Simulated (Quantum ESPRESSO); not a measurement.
# SiC (Moissanite): zone-centre phonons, part 2 of 3

Aim: the zone-centre modes of SiC (Moissanite).

Quantum ESPRESSO 7.5; DFT LDA, scalar-relativistic, plane waves, PseudoDojo norm-conserving pseudopotentials.

So far. Step 2 (A probe with smearing): A gap of 2.2 eV opens on this mesh, so the crystal is taken as an insulator; the start stands at -4.8 GPa. Step 4 (Self-consistent run for the response): The cell stands at -0.055 GPa, close enough for phonons. The relaxed cell has a = 3.053, c = 5.010 Å (conventional setting).

## 5. Zone-centre response

At q = 0 one unit cell holds all displacements; symmetry groups them into irreducible representations that are solved one by one. The response to a field gives ε∞ and the Born charges, which polar modes need.

ph.in reads:

```
phonons
&inputph
   prefix = 'x'
   outdir = './tmp'
   fildyn = 'g.dyn'
   tr2_ph = 1.0d-18
   epsil = .true.
/
0.000000000000 0.000000000000 0.000000000000
```

Run with:

```console
> OMP_NUM_THREADS=1 mpirun -n 4 ph.x -nk 4 -in ph.in > ph.out
```

What it wrote:

```text
[banners, grids, parts of the stress and lines that vanish by symmetry left out]
[banner, memory and clock lines left out]
Program PHONON v.7.5

     ./tmp/x.save/

     IMPORTANT: XC functional enforced from input :
     Exchange-correlation= PW
                           (   1   4   0   0   0   0   0)
     Any further DFT definition will be discarded
     Please, verify this is what you really want

     G-vector sticks info

     Reading collected, re-writing distributed wavefunctions in ./tmp/

     Number and degeneracy of irreps per q-point
       N         xq(1)         xq(2)         xq(3)   N irreps
       1   0.000000000   0.000000000   0.000000000       8
        1   1   1   1   2   2   2   2

     Calculation of q =    0.0000000   0.0000000   0.0000000

     phonons

     bravais-lattice index     =            0
     lattice parameter (alat)  =       5.7689  a.u.
     unit-cell volume          =     272.8747 (a.u.)^3
     number of atoms/cell      =            4
     number of atomic types    =            2
     kinetic-energy cut-off    =      74.0000  Ry
     charge density cut-off    =     296.0000  Ry
     convergence threshold     =      1.0E-18
     beta                      =       0.7000
     number of iterations used =            4
     Exchange-correlation= PW
                           (   1   4   0   0   0   0   0)

     celldm(1)=    5.76888  celldm(2)=    0.00000  celldm(3)=    0.00000
     celldm(4)=    0.00000  celldm(5)=    0.00000  celldm(6)=    0.00000

     crystal axes: (cart. coord. in units of alat)
               a(1) = (  1.0000  0.0000  0.0000 )
               a(2) = ( -0.5000  0.8660  0.0000 )
               a(3) = (  0.0000  0.0000  1.6412 )

     reciprocal axes: (cart. coord. in units 2 pi/alat)
               b(1) = (  1.0000  0.5774 -0.0000 )
               b(2) = (  0.0000  1.1547  0.0000 )
               b(3) = (  0.0000 -0.0000  0.6093 )

     Atoms inside the unit cell:

     Cartesian axes

     site n.  atom      mass           positions (alat units)
        1  Si     28.0850   tau(    1) = (   -0.00000    0.57735    0.00754  )
        2  Si     28.0850   tau(    2) = (    0.50000    0.28868    0.82814  )
        3  C      12.0110   tau(    3) = (   -0.00000    0.57735    0.62431  )
        4  C      12.0110   tau(    4) = (    0.50000    0.28868    1.44490  )

     Computing dynamical matrix for
                    q = (   0.0000000   0.0000000   0.0000000 )

     13 Sym.Ops. (with q -> -q+G )

     G cutoff =  249.5259  (  23487 G-vectors)     FFT grid: ( 32, 32, 54)
     number of k points=    48
                       cart. coord. in units 2pi/alat
        k(    1) = (   0.0000000   0.0000000   0.0000000), wk =   0.0041152
        k(    2) = (   0.0000000   0.0000000   0.1015528), wk =   0.0082305
        k(    3) = (   0.0000000   0.0000000   0.2031055), wk =   0.0082305
        [... further k-points left out ...]

     PseudoPot. # 1 for Si read from file:
     ./pseudo/Si.upf
     Pseudo is Norm-conserving + core correction, Zval =  4.0
     Using radial grid of 1510 points,  6 beta functions with:
                l(1) =   0
                l(2) =   0
                l(3) =   1
                l(4) =   1
                l(5) =   2
                l(6) =   2

     PseudoPot. # 2 for C  read from file:
     ./pseudo/C.upf
     Pseudo is Norm-conserving + core correction, Zval =  4.0
     Using radial grid of 1234 points,  4 beta functions with:
                l(1) =   0
                l(2) =   0
                l(3) =   1
                l(4) =   1

     Mode symmetry, C_6v (6mm)  point group:

     Electric field:
     Dielectric constant
     Born effective charges as d Force / d E

     Atomic displacements:
     There are    8 irreducible representations

     Representation     1      1 modes -  To be done

     Representation     2      1 modes -  To be done

     Representation     3      1 modes -  To be done

     Representation     4      1 modes -  To be done

     Representation     5      2 modes -  To be done

     Representation     6      2 modes -  To be done

     Representation     7      2 modes -  To be done

     Representation     8      2 modes -  To be done

     Alpha used in Ewald sum =   2.8000

     Electric Fields Calculation

      iter #   1   av.it.:   7.0
      thresh= 1.000E-02 alpha_mix =  0.700 |ddv_scf|^2 =  1.017E-07

      iter #   2   av.it.:  12.1
      thresh= 3.189E-05 alpha_mix =  0.700 |ddv_scf|^2 =  1.190E-09

      iter #   3   av.it.:  12.5
      thresh= 3.450E-06 alpha_mix =  0.700 |ddv_scf|^2 =  1.341E-10

      iter #   4   av.it.:  12.2
      thresh= 1.158E-06 alpha_mix =  0.700 |ddv_scf|^2 =  2.461E-11

      iter #   5   av.it.:  11.7
      thresh= 4.961E-07 alpha_mix =  0.700 |ddv_scf|^2 =  9.545E-14

      iter #   6   av.it.:  11.5
      thresh= 3.090E-08 alpha_mix =  0.700 |ddv_scf|^2 =  2.249E-15

      iter #   7   av.it.:  11.8
      thresh= 4.742E-09 alpha_mix =  0.700 |ddv_scf|^2 =  2.362E-17

      iter #   8   av.it.:  12.0
      thresh= 4.860E-10 alpha_mix =  0.700 |ddv_scf|^2 =  1.435E-19

     End of electric fields calculation

          Dielectric constant in cartesian axis

          (       6.886374808       0.000000001       0.000000000 )
          (       0.000000001       6.886374810       0.000000000 )
          (       0.000000000       0.000000000       7.190548516 )

          Effective charges (d Force / dE) in cartesian axis without acoustic sum rule applied (asr)

           atom    1  Si    Mean Z*:        2.74968
      Ex  (        2.68253       -0.00000        0.00000 )
      Ey  (       -0.00000        2.68253        0.00000 )
      Ez  (        0.00000        0.00000        2.88398 )
           atom    2  Si    Mean Z*:        2.74968
      Ex  (        2.68253       -0.00000        0.00000 )
      Ey  (       -0.00000        2.68253       -0.00000 )
      Ez  (        0.00000       -0.00000        2.88398 )
           atom    3  C     Mean Z*:       -2.75751
      Ex  (       -2.69439       -0.00000        0.00000 )
      Ey  (       -0.00000       -2.69439        0.00000 )
      Ez  (        0.00000        0.00000       -2.88374 )
           atom    4  C     Mean Z*:       -2.75751
      Ex  (       -2.69439       -0.00000        0.00000 )
      Ey  (       -0.00000       -2.69439        0.00000 )
      Ez  (       -0.00000        0.00000       -2.88374 )

          Effective charges Sum: Mean:       -0.01566
             -0.02374       -0.00000       -0.00000
             -0.00000       -0.02374        0.00000
              0.00000        0.00000        0.00048

          Effective charges (d Force / dE) in cartesian axis with asr applied:
           atom    1  Si    Mean Z*:        2.75359
      E*x (        2.68846        0.00000        0.00000 )
      E*y (        0.00000        2.68846        0.00000 )
      E*z (        0.00000       -0.00000        2.88386 )
           atom    2  Si    Mean Z*:        2.75359
      E*x (        2.68846        0.00000        0.00000 )
      E*y (        0.00000        2.68846       -0.00000 )
      E*z (        0.00000       -0.00000        2.88386 )
           atom    3  C     Mean Z*:       -2.75359
      E*x (       -2.68846       -0.00000       -0.00000 )
      E*y (       -0.00000       -2.68846       -0.00000 )
      E*z (        0.00000        0.00000       -2.88386 )
           atom    4  C     Mean Z*:       -2.75359
      E*x (       -2.68846       -0.00000       -0.00000 )
      E*y (       -0.00000       -2.68846       -0.00000 )
      E*z (       -0.00000       -0.00000       -2.88386 )

     Representation #   1 mode #   1

     Self-consistent Calculation

      iter #   1   av.it.:   6.8
      thresh= 1.000E-02 alpha_mix =  0.700 |ddv_scf|^2 =  8.079E-07

      iter #   2   av.it.:  10.8
      thresh= 8.988E-05 alpha_mix =  0.700 |ddv_scf|^2 =  8.126E-09

      iter #   3   av.it.:  11.2
      thresh= 9.015E-06 alpha_mix =  0.700 |ddv_scf|^2 =  2.807E-10

      iter #   4   av.it.:  11.3
      thresh= 1.675E-06 alpha_mix =  0.700 |ddv_scf|^2 =  6.835E-11

      iter #   5   av.it.:  11.0
      thresh= 8.267E-07 alpha_mix =  0.700 |ddv_scf|^2 =  2.651E-13

      iter #   6   av.it.:  11.0
      thresh= 5.149E-08 alpha_mix =  0.700 |ddv_scf|^2 =  3.928E-15

[...]
End of self-consistent calculation

     Convergence has been achieved

     Representation #   2 mode #   2

     Self-consistent Calculation

[...]
End of self-consistent calculation

     Convergence has been achieved

     Representation #   3 mode #   3

     Self-consistent Calculation

[...]
End of self-consistent calculation

     Convergence has been achieved

     Representation #   4 mode #   4

     Self-consistent Calculation

[...]
End of self-consistent calculation

     Convergence has been achieved

     Representation #   5 modes #   5   6

     Self-consistent Calculation

[...]
End of self-consistent calculation

     Convergence has been achieved

     Representation #   6 modes #   7   8

     Self-consistent Calculation

[...]
End of self-consistent calculation

     Convergence has been achieved

     Representation #   7 modes #   9  10

     Self-consistent Calculation

[...]
End of self-consistent calculation

     Convergence has been achieved

     Representation #   8 modes #  11  12

     Self-consistent Calculation

      iter #   1   av.it.:   7.0
      thresh= 1.000E-02 alpha_mix =  0.700 |ddv_scf|^2 =  2.714E-07

      iter #   2   av.it.:  12.2
      thresh= 5.210E-05 alpha_mix =  0.700 |ddv_scf|^2 =  5.706E-09

      iter #   3   av.it.:  12.3
      thresh= 7.554E-06 alpha_mix =  0.700 |ddv_scf|^2 =  5.139E-11

      iter #   4   av.it.:  12.4
      thresh= 7.168E-07 alpha_mix =  0.700 |ddv_scf|^2 =  2.420E-13

      iter #   5   av.it.:  12.1
      thresh= 4.919E-08 alpha_mix =  0.700 |ddv_scf|^2 =  2.699E-15

      iter #   6   av.it.:  12.2
      thresh= 5.195E-09 alpha_mix =  0.700 |ddv_scf|^2 =  2.697E-17

      iter #   7   av.it.:  12.1
      thresh= 5.194E-10 alpha_mix =  0.700 |ddv_scf|^2 =  1.888E-19

     End of self-consistent calculation

     Convergence has been achieved

     Number of q in the star =    1
     List of q in the star:
          1   0.000000000   0.000000000   0.000000000

          Dielectric constant in cartesian axis

          (       6.886374808       0.000000001       0.000000000 )
          (       0.000000001       6.886374810       0.000000000 )
          (       0.000000000       0.000000000       7.190548516 )

          Effective charges (d Force / dE) in cartesian axis without acoustic sum rule applied (asr)

           atom    1  Si    Mean Z*:        2.74968
      Ex  (        2.68253       -0.00000        0.00000 )
      Ey  (       -0.00000        2.68253        0.00000 )
      Ez  (        0.00000        0.00000        2.88398 )
           atom    2  Si    Mean Z*:        2.74968
      Ex  (        2.68253       -0.00000        0.00000 )
      Ey  (       -0.00000        2.68253       -0.00000 )
      Ez  (        0.00000       -0.00000        2.88398 )
           atom    3  C     Mean Z*:       -2.75751
      Ex  (       -2.69439       -0.00000        0.00000 )
      Ey  (       -0.00000       -2.69439        0.00000 )
      Ez  (        0.00000        0.00000       -2.88374 )
           atom    4  C     Mean Z*:       -2.75751
      Ex  (       -2.69439       -0.00000        0.00000 )
      Ey  (       -0.00000       -2.69439        0.00000 )
      Ez  (       -0.00000        0.00000       -2.88374 )

          Effective charges Sum: Mean:       -0.01566
             -0.02374       -0.00000       -0.00000
             -0.00000       -0.02374        0.00000
              0.00000        0.00000        0.00048

          Effective charges (d Force / dE) in cartesian axis with asr applied:
           atom    1  Si    Mean Z*:        2.75359
      E*x (        2.68846        0.00000        0.00000 )
      E*y (        0.00000        2.68846        0.00000 )
      E*z (        0.00000       -0.00000        2.88386 )
           atom    2  Si    Mean Z*:        2.75359
      E*x (        2.68846        0.00000        0.00000 )
      E*y (        0.00000        2.68846       -0.00000 )
      E*z (        0.00000       -0.00000        2.88386 )
           atom    3  C     Mean Z*:       -2.75359
      E*x (       -2.68846       -0.00000       -0.00000 )
      E*y (       -0.00000       -2.68846       -0.00000 )
      E*z (        0.00000        0.00000       -2.88386 )
           atom    4  C     Mean Z*:       -2.75359
      E*x (       -2.68846       -0.00000       -0.00000 )
      E*y (       -0.00000       -2.68846       -0.00000 )
      E*z (       -0.00000       -0.00000       -2.88386 )

     Diagonalizing the dynamical matrix

     q = (    0.000000000   0.000000000   0.000000000 )

 **************************************************************************
     freq (    1) =      -0.009154 [THz] =      -0.305332 [cm-1]
     freq (    2) =      -0.008432 [THz] =      -0.281262 [cm-1]
     freq (    3) =      -0.008432 [THz] =      -0.281262 [cm-1]
     freq (    4) =       7.761337 [THz] =     258.890347 [cm-1]
     freq (    5) =       7.761337 [THz] =     258.890347 [cm-1]
     freq (    6) =      17.978921 [THz] =     599.712260 [cm-1]
     freq (    7) =      23.071277 [THz] =     769.574948 [cm-1]
     freq (    8) =      23.071277 [THz] =     769.574948 [cm-1]
     freq (    9) =      23.161749 [THz] =     772.592792 [cm-1]
     freq (   10) =      24.063685 [THz] =     802.678132 [cm-1]
     freq (   11) =      24.063685 [THz] =     802.678133 [cm-1]
     freq (   12) =      25.307117 [THz] =     844.154550 [cm-1]
 **************************************************************************

     Mode symmetry, C_6v (6mm)  point group:

     freq (   1-   1) =         -0.3  [cm-1]   --> A_1             I+R
     freq (   2-   3) =         -0.3  [cm-1]   --> E_1             I+R
     freq (   4-   5) =        258.9  [cm-1]   --> E_2             R
     freq (   6-   6) =        599.7  [cm-1]   --> B_1
     freq (   7-   8) =        769.6  [cm-1]   --> E_2             R
     freq (   9-   9) =        772.6  [cm-1]   --> A_1             I+R
     freq (  10-  11) =        802.7  [cm-1]   --> E_1             I+R
     freq (  12-  12) =        844.2  [cm-1]   --> B_1
```

The job ended after 3.1 min (4 MPI ranks of Arm Neoverse V1, shared host).

Numbers from this step:

| Property | Result |
| --- | --- |
| miss of the charge sum rule | 0.02372 e |
| largest acoustic frequency at the zone centre before the sum rule | -0.31 cm⁻¹ |
| highest optical zone-centre mode (no LO-TO term) | 844.1 cm⁻¹ |
| lowest optical zone-centre mode | 258.9 cm⁻¹ |
| mean high-frequency dielectric constant | 6.988 |
| largest Born charge in size (third of the trace) | 2.757 e |

Born charge (rows field, columns displacement), before the sum rule (e), principal values of the symmetric part by kind of site:

```
atom  atoms with these values    low  middle   high   mean
 Si1                        2   2.68    2.68   2.88   2.75
  C3                        2  -2.88   -2.69  -2.69  -2.76
```

In full for C3:

```
-2.69  0.00  0.00
 0.00 -2.69  0.00
 0.00  0.00 -2.88
```

High-frequency dielectric tensor:

```
6.89 0.00 0.00
0.00 6.89 0.00
0.00 0.00 7.19
```

The acoustic modes at Γ come out as far as 0.3 cm⁻¹ from zero, where they should vanish, a small numerical error; the Born charges miss their sum rule by 0.024 e, which is fair.

## 6. Modes with the sum rule

A rigid shift of the crystal must cost nothing, but grids and finite bases break this; the acoustic sum rule is imposed before the matrix is diagonalised again. With Born charges the intensities follow, and the static dielectric tensor.

dynmat.in reads:

```
&input
   fildyn = 'g.dyn'
   asr = 'crystal'
   fileig = 'dynmat.eig'
   lperm = .true.
/
```

Run with:

```console
> dynmat.x -in dynmat.in > dynmat.out
```

What it wrote:

```text
[banner, memory and clock lines left out]
Program DYNMAT v.7.5

     Reading Dynamical Matrix from file g.dyn
     ...Force constants read
     ...epsilon and Z* read
     Acoustic Sum Rule: || Z*(ASR) - Z*(orig)|| =    1.678661E-02
     Acoustic Sum Rule: ||dyn(ASR) - dyn(orig)||=    1.250610E-06
     A direction for q was not specified:TO-LO splitting will be absent

     Polarizability (A^3 units)
     multiply by 0.333787 for Clausius-Mossotti correction
        18.941079    0.000000    0.000000
         0.000000   18.941079    0.000000
         0.000000    0.000000   19.919844

     IR activities are in (D/A)^2/amu units

# mode   [cm-1]    [THz]      IR
    1     -0.00   -0.0000    0.0000
    2     -0.00   -0.0000    0.0000
    3      0.00    0.0000    0.0000
    4    258.89    7.7613    0.0000
    5    258.89    7.7613    0.0000
    6    599.71   17.9789    0.0000
    7    769.57   23.0713    0.0000
    8    769.57   23.0713    0.0000
    9    772.59   23.1617   45.6137
   10    802.68   24.0637   39.6418
   11    802.68   24.0637   39.6418
   12    844.15   25.3071    0.0000

Electronic dielectric permittivity tensor (relative, adimensional)
         6.886375    0.000000    0.000000
         0.000000    6.886375    0.000000
         0.000000    0.000000    7.190549

 ... with zone-center polar mode contributions
        10.131692    0.000000    0.000000
         0.000000   10.131692   -0.000000
         0.000000   -0.000000   11.221249

[end of the log left out, with the tail of the file of modes that dynmat.x writes under the same name]
```

The job ended after 0.48 s (1 thread).

Numbers from this step:

```yaml
mean_static_dielectric_constant: 10.49
```

Unit eigenvectors of the mass-weighted matrix after the sum rule; no LO-TO term. Modes at Γ, with each element's share of the kinetic energy:

```
mode  frequency (cm⁻¹)  symmetry  Si %  C %
   1               0.0  acoustic    70   30
   2               0.0  acoustic    70   30
   3               0.0  acoustic    70   30
   4             258.9        E2    74   26
   5             258.9        E2    74   26
   6             599.7        B1   100    0
   7             769.6        E2    26   74
   8             769.6        E2    26   74
   9             772.6        A1    30   70
  10             802.7        E1    30   70
  11             802.7        E1    30   70
  12             844.2        B1     0  100
```

Displacements in mode 4 (258.9 cm⁻¹), the largest set to 1:
```
Si1 -0.47  1.00  0.00
Si2  0.47 -1.00  0.00
C3   0.43 -0.91  0.00
C4  -0.43  0.91  0.00
```

Displacements in mode 12 (844.2 cm⁻¹), the largest set to 1:
```
Si1  0.00  0.00  0.01
Si2  0.00  0.00 -0.01
C3   0.00  0.00  1.00
C4   0.00  0.00 -1.00
```

Degenerate modes summed, no LO-TO term. Infrared lines, with heights relative to the strongest:

```
position (cm⁻¹)  lines merged  label  IR intensity, relative
            259             2     E2                     0.0
            600             1     B1                     0.0
            770             2     E2                     0.0
            773             1     A1                      58
            803             2     E1                     100
            844             1     B1                     0.0
```

Static dielectric tensor (ions relaxed, fixed cell):

```
10.13  0.00  0.00
 0.00 10.13  0.00
 0.00  0.00 11.22
```

The rule moves no optical mode by more than 0.1 cm⁻¹.

[end of part 2 of 3]

[Host names and launcher messages were left out of these logs when they were recorded.]

[Logs are printed without paths, hosts, clocks, repeated set-up lines and the standing remarks that a program may print on its own settings, such as how far it seeks lower states.]

[Hosts, paths, dates, database ids (printed as entryN), source tags and the programs' standing remarks are cut or masked in the printed files.]
